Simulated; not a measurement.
# Settings and their price: glassy 69GeO2-31ZnO (mol %) (78 atoms)

Density of this cell: 4.09 g/cm³. The cell holds 78 atoms: 20 Ge, 9 Zn and 49 O. Cell: a = 10.468 Å, b = 10.468 Å, c = 10.468 Å, α = 90.0°, β = 90.0°, γ = 90.0°. 78 atoms (20 Ge, 9 Zn, 49 O) placed at random at 3.98 g/cm³, melted at 4000 K for 10 ps at fixed volume with the Morse and Coulomb pair potential with partial charges (Pedone, Malavasi, Menziani, Cormack and Segre, J. Phys. Chem. B 110, 11780 (2006)). Quenched from 4000 K to 300 K at 20 K/ps and fixed volume, held 10 ps at zero pressure.

Geometry: as in the input.

Reference run: Kohn-Sham DFT, PBE, PAW (set soft_2), plane waves, cutoff 420 eV, Γ point, fixed occupations.

```
r.m.s. force component                           : 1.139 eV/Å
pressure                                         : 6.927 GPa
gap (highest filled to lowest empty level) : 1.406 eV
SCF cycles                                       : 10
time                                             : 18 s on 4 threads of Intel Xeon 6975P-C (Granite Rapids), shared host
```

**Question.** The same geometry is run again with each of these changes. How far do the results move, and how long does each run take?
- functional HSE06
- functional r2SCAN (500 eV)
- functional LDA
- functional PBE0
- functional PBEsol
- functional B3LYP
- scf.convergence.dr2_threshold = 1e-11 and scf.occupations.method = "tetrahedron_uncorrected"

Differences are against the plane-wave reference (Kohn-Sham DFT, PBE, PAW (set soft_2), plane waves), whose r.m.s. force component is 1.14 eV/Å. Energies are set beside the reference only for runs with its functional, potentials and electron count. Times are for 4 threads of Intel Xeon 6975P-C (Granite Rapids), shared host. The reference's time includes grids, which some other runs skip.

```
                                                                                         run  Δ force, r.m.s. (meV/Å)  share of r.m.s. force (%)  Δ energy (meV/atom)  Δ pressure (GPa)  Δ gap (eV)  cycles     time  host memory (GiB)
                                                                                   reference                        -                          -                    -                 -           -      10     18 s                1.7
                                                                            functional HSE06                      207                       18.2                    -             -5.47        1.71      22  5.7 min                4.1
                                                                  functional r2SCAN (500 eV)                      152                       13.4                    -             -5.70       0.516      10     39 s                3.4
                                                                              functional LDA                      186                       16.3                    -             -8.59       -0.11      11     17 s                1.6
                                                                             functional PBE0                      206                       18.1                    -             -5.56        2.47      21  5.4 min                4.1
                                                                           functional PBEsol                     85.3                       7.49                    -             -4.19     -0.0494      11     18 s                1.7
                                                                            functional B3LYP                      157                       13.8                    -             -2.65        1.96      18  4.4 min                4.1
scf.convergence.dr2_threshold = 1e-11 and scf.occupations.method = "tetrahedron_uncorrected"                    0.009                     8.0e-4                    0                 0     -1.0e-4      15     22 s                1.7
```

Among the changes of functional, dispersion, potentials or spin set against this reference, functional HSE06 moves the forces most, by 207 meV/Å r.m.s. (18 %). The setting scf.convergence.dr2_threshold = 1e-11 and scf.occupations.method = "tetrahedron_uncorrected" changes forces by 0.009 meV/Å r.m.s. The gap changes by +1.71 eV with HSE06. 

[Logs are printed without paths, hosts, clocks, repeated set-up lines and the standing remarks that a program may print on its own settings, such as how far it seeks lower states.]

[Hosts, paths, dates, database ids (printed as entryN), source tags and the programs' standing remarks are cut or masked in the printed files.]
